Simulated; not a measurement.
# The complex Al_C-Si_C in C (Fd-3m) at charge 0, part 2 of 2

How does the lattice of C (Fd-3m) respond to Al_C-Si_C at charge 0, and which states lie at the filling edge? The model is a cell of 128 host atoms with 2 C taken out and 1 Al and 1 Si put in.

Plane-wave PAW DFT, PBEsol; relaxation and single points of a defect supercell.

So far: Set-up; Geometry, PBEsol.

### Step 3. Single point

Level of this step: plane-wave PAW DFT, PBEsol; single point of a neutral defect supercell on the structure relaxed with PBEsol; PAW set soft_1.

Defect states can disperse in a cell of this size, so the energy is taken again at a 2×2×2 shifted mesh, on the relaxed structure. This run also reports how far each state near the gap is spread, and the spin density at the nuclei.

The sampling is now a 2×2×2 shifted mesh.

q0_M1.point/input.yaml

```yaml
crystal:
  checkpoint: "../q0_M1.relax.run"
  host: checkpoint
basis:
  ecutwfc: 420
  xc_grid: 2
hamiltonian:
  xc: pbesol
  pseudopotentials: { kind: paw, paw: { folder: soft_1 }, xc_functional: pbe }
kpoints:
  mp_grid: { grid: [2, 2, 2], shift: [0.5, 0.5, 0.5] }
magnetization:
  spin_polarized: true
  initial_magnetization: 1
  spin_locking: { lock_magnetization: hard }
scf:
  occupations: { method: fermi_dirac, width: 0.01 }
  max_iter: 60
output:
  forces: true
  eigenvalues: true
  charged_corrections:
    epsilon: 5.87
    static_epsilon: 5.87
    defect_position: [0.40625, 0.53125, 0.53125]
  eigenstates: { localisation: true }
  populations: true
  efg: {}
checkpoint:
  read: "../q0_M1.relax.run"
  write: "../q0_M1.point.run"
  compress: false
  write_wavefunctions: false
  write_every: 100000
```

On the command line:

```bash
dft run input.yaml --threads 4 --pin off --max-ram 7536MiB --backend cpu --events-out ev --progress --plain --runs-dir out
```

Numbers of over 12 decimals in the logs are rounded to 6 here.

The program printed:

```text
[...]
crystal.checkpoint: the structure is that of <dir>, a `relax` run, at its step 11: its result, under pbesol at a charge of 0 e; 128 atoms read, 0 with a starting moment; crystal.structure_sha256 for this input is
[...]
Crystal: 128 atoms, lattice volume = 718.100 Å³
Basis set: ecut = 420 eV, 14163 PW (Γ), exchange–correlation on 144×144×144 points (8 copies of the dense FFT grid, shifted against one another)
Bands: 384, of which v1, the nominal top of the filled ones, is band 256 counted from 1 (255 counted from 0)
Symmetry: 1 space group operations
[...]
k-points: 4 of 8 (time reversal used)
[...]
Starting moments: Σ|m| = 1 μB on 128 of 128 sites; this step starts from the density that it was given
[...]
iter 1 solved again at ethr=5.04e-6 eV; its pass at ethr=3.10e-3 eV (dr2=2.58e-2 eV) is discarded
[...]
SCF iter   7: F=-32212.180352 eV  HF=-32212.180352 eV  |F-HF|=1.09e-10  |Δ(HF+E_count)|=   3.18e-9  Δρ=2.23e-7 (↑2.23e-7 ↓2.09e-7)  dr2=6.57e-10  dr2_m=4.75e-11  M=1.000 μB ∫|m|=1.045 μB  ethr=3.26e-12  ⟨swp⟩=3.0  Hψ=5292  notcnv=0
SCF 1 converged in 7 iterations: F = -32212.180352 eV  dr2 = 6.57e-10
[...]
SCF converged after 7 iterations
Stability checked in part: among states of this total moment the steps that led to this state did not find it unstable. No probe was made; neither looks for a lower state of another moment (fixed_total_moment; see scf.lower_state_search)
Magnetization: 1.0000 μB (256.0000 up, 255.0000 down)
Absolute magnetization: 1.0462 μB (∫|ρ↑−ρ↓|, with the PAW one-centre terms)
[...]
Per-site moments (μB) at R_I (Å): [(2.140921570738852e-6, 0.633924), (0.000167855, 0.633673), (-1.4794900969610057e-6, 0.633495), [... 125 left out ...]
Free energy (F): -32212.180352 eV
[...]
Internal energy: -32212.180352 eV  (E = F + TS)
E sigma→0 (E₀):  -32212.180352 eV
Fermi energy:    15.955593 (↑ 16.862238, ↓ 15.118298) eV
[...]
--- Forces (eV/Å), atoms counted from 1 ---
  atom   1  C      0.03451773     0.03496546     0.03548845
  atom   2  C     -0.03840802    -0.03306295    -0.03302159
  [... 43 atoms left out ...]
  atom  46  C     -0.04798149    -0.00745932    -0.03711475
  [... 5 atoms left out ...]
  atom  52  C     -0.04954756    -0.03939525    -0.00812254
  atom  53  C      0.01113147     0.06436164     0.06415680
  atom  54  Si    -0.05014034     0.02337545     0.03470053
  atom  55  C      0.05134177    -0.01590763     0.01590874
  [... 5 atoms left out ...]
  atom  61  C      0.04428318     0.02392323    -0.02258498
  [... 16 atoms left out ...]
  atom  78  C      0.05540272    -0.10191703    -0.00826690
  [... 5 atoms left out ...]
  atom  84  C      0.05968068     0.00326531    -0.10095238
  atom  85  Al    -0.00496150     0.09460773     0.09925305
  atom  86  C      0.00871306    -0.14770107    -0.14140717
  [... 42 atoms left out ...]
  max |Σ_I F_I| component: 1.24e-5 eV/Å
--- PAW observables at the nuclei: V_zz in 10²¹ V/m², potentials from the cell's mean, atoms counted from 1 ---
  [... 90 lines on atoms farther from the defect left out ...]
  atom  46  C  V_zz =    -0.348221   η = 0.3133   by run symmetry: allowed
            electrostatic potential = -419.606554 V   contact ρ = 859.980089 e/Å³   contact ρ_s (e/Å³): all electrons +0.001988, valence +0.003430
  [... 10 lines on atoms farther from the defect left out ...]
  atom  52  C  V_zz =    -0.348272   η = 0.3136   by run symmetry: allowed
[...]
atom  53  C  V_zz =    -3.369494   η = 0.0210   by run symmetry: allowed
[...]
atom  54  Si V_zz =    -0.192696   η = 0.3890   by run symmetry: allowed
[...]
atom  55  C  V_zz =    -3.379358   η = 0.0280   by run symmetry: allowed
[...]
atom  61  C  V_zz =    -3.377949   η = 0.0281   by run symmetry: allowed
[...]
atom  78  C  V_zz =    -5.114582   η = 0.3581   by run symmetry: allowed
[...]
atom  84  C  V_zz =    -5.115240   η = 0.3586   by run symmetry: allowed
[...]
atom  85  Al V_zz =    +8.012150   η = 0.0240   by run symmetry: allowed
[...]
atom  86  C  V_zz =    -5.067026   η = 0.3482   by run symmetry: allowed
[...]
--- Band table (eV; the first three rows and the last of 8) ---
[...]
[... further k-points left out ...]
--- Löwdin populations: 128 sites ---
  site symbol       q [e]    m [muB]
     0      C      3.9875    -0.0000
     1      C      3.9876     0.0003
  [... 43 atoms left out ...]
    45      C      3.9780     0.0011
  [... 5 atoms left out ...]
    51      C      3.9780     0.0011
    52      C      4.2523     0.0095
    53     Si      3.1421     0.4220
    54      C      4.2527     0.0100
  [... 5 atoms left out ...]
    60      C      4.2526     0.0100
  [... 16 atoms left out ...]
    77      C      4.3472     0.0784
  [... 5 atoms left out ...]
    83      C      4.3471     0.0785
    84     Al      1.9082     0.0908
    85      C      4.3465     0.0763
  [... 42 atoms left out ...]
  spilling = 0.003481 (of n_electrons = 511.000000)
```

Wall time 3.8 min (4 threads of Arm Neoverse V2, shared host); peak memory 5.5 GiB; 14 min of CPU time.

Under PBEsol at a 2×2×2 shifted mesh the largest force component on this structure is 0.15 eV/Å, so it isn't at rest in these settings.

From eigenstates.tsv, first k-point; energies on the run's zero. The participation number counts the atoms that a state is spread over, of 128; bands count from 0.

```tsv
spin	band	energy (eV)	occupation	participation	largest share on	share
down	249	12.557	1.00	41.9	C61	0.08
down	250	12.843	1.00	86.5	C86	0.04
down	251	13.143	1.00	73.5	C78	0.06
down	252	13.319	1.00	118.9	C86	0.01
down	253	13.828	1.00	17.1	C86	0.20
down	254	14.158	1.00	21.1	C78	0.13
down	255	16.504	0.00	8.2	Si54	0.30
down	256	18.015	0.00	77.2	Al85	0.04
down	257	18.145	0.00	108.5	C108	0.02
down	258	18.158	0.00	112.3	C117	0.02
down	259	18.182	0.00	111.5	C116	0.02
up	250	12.812	1.00	87.8	C86	0.05
up	251	13.103	1.00	70.3	C78	0.06
up	252	13.295	1.00	117.8	C86	0.01
up	253	13.738	1.00	19.6	C86	0.19
up	254	14.079	1.00	24.5	C78	0.12
up	255	15.832	1.00	8.9	Si54	0.28
up	256	17.995	0.00	75.1	Al85	0.05
up	257	18.132	0.00	106.5	C108	0.02
up	258	18.142	0.00	111.3	C117	0.03
up	259	18.171	0.00	111.5	C110	0.02
up	260	18.187	0.00	111.2	C117	0.02
```

Under PBEsol at the first k-point of a 2×2×2 shifted mesh, the highest filled state is spin up, spread over 9 of 128 atoms, and the lowest empty one, 0.67 eV above it, is spin down, spread over 8 of 128 atoms.

Valence electrons by atom (Löwdin), nearest atoms first, with the excess over far atoms of the same element, which can also hold differences between inequivalent host sites (the log counts sites from 0):

```tsv
atom	distance from the centre (Å)	electrons	excess
Si54	0.68	3.142	-
Al85	1.45	1.908	-
C55	2.08	4.253	0.266
C61	2.08	4.253	0.266
C53	2.09	4.252	0.266
C86	2.17	4.347	0.360
C78	2.17	4.347	0.361
C84	2.17	4.347	0.360
```

The largest moments in the atoms' spheres: Si54 0.10, C84 0.04, C78 0.04, C86 0.04, Al85 0.03, C24 0.01 μB.

Contact couplings A = (2/3) μ0 ge μB gN μN ρs / (2S h), for each element's most abundant magnetic isotope:

```tsv
atom	isotope	distance from the centre (Å)	contact spin density (e/Å³)	A (MHz)
Si54	29Si	0.68	3.67	-483.8
Al85	27Al	1.45	0.558	96.4
C78	13C	2.17	0.121	20.2
C84	13C	2.17	0.121	20.2
C86	13C	2.17	0.117	19.5
C22	13C	3.19	0.0770	12.8
C24	13C	3.19	0.0739	12.3
C30	13C	3.19	0.0739	12.3
C53	13C	2.09	0.0662	11.0
C61	13C	2.08	0.0646	10.8
```

### Step 4. Summary of results

- charge: 0
- total moment: 1.00 μB, locked in the input
- energy gained in the first finished relaxation of this state as set up: 24.53 eV, from the randomly displaced start
- largest displacement from the ideal sites: 0.68 Å
- atoms nearest to the centre: Si 0.68, Al 1.45, C 2.08, C 2.08, C 2.09, C 2.17, C 2.17, C 2.17 Å
- highest filled state at the first k-point: spin up, spread over 9 of 128 atoms
- lowest empty state at the first k-point: 0.67 eV above it, spin down, spread over 8 of 128 atoms
- largest contact hyperfine coupling: -484 MHz (29Si, Si54)

In words: At charge 0 the cell relaxes by 24.53 eV from its start (a figure that depends in part on that start) in its first finished relaxation; after the last one (PBEsol) atoms stand up to 0.68 Å from the ideal sites; at the first k-point the highest filled state is spread over 9 of 128 atoms and the lowest empty one lies 0.67 eV above it. place-levels (PBEsol) holds charge 0 at 1 μB, and puts (+1/0) at 2.20 eV and (0/−1) at 2.71 eV above the valence top, with a gap of 4.02 eV. The energy fell by 24.527 eV from the randomly displaced start; against the sites as typed, Al85 ends farthest off, by 0.68 Å, once the mean shift is taken out. Keep in mind: PBEsol makes the gap too small and tends to spread out bound carriers; force components of up to 0.15 eV/Å remain in a run at the final settings.

[Logs are printed without paths, hosts, clocks, repeated set-up lines and the standing remarks that a program may print on its own settings, such as how far it seeks lower states.]

[Hosts, paths, dates, database ids (printed as entryN), source tags and the programs' standing remarks are cut or masked in the printed files.]

[A defect's name tells the site on which it was built; relaxed atoms can leave that site.]

[For some hosts the program warned that the k-mesh of the response run may be too coarse for force constants and the static dielectric constant; such warnings are not shown here.]
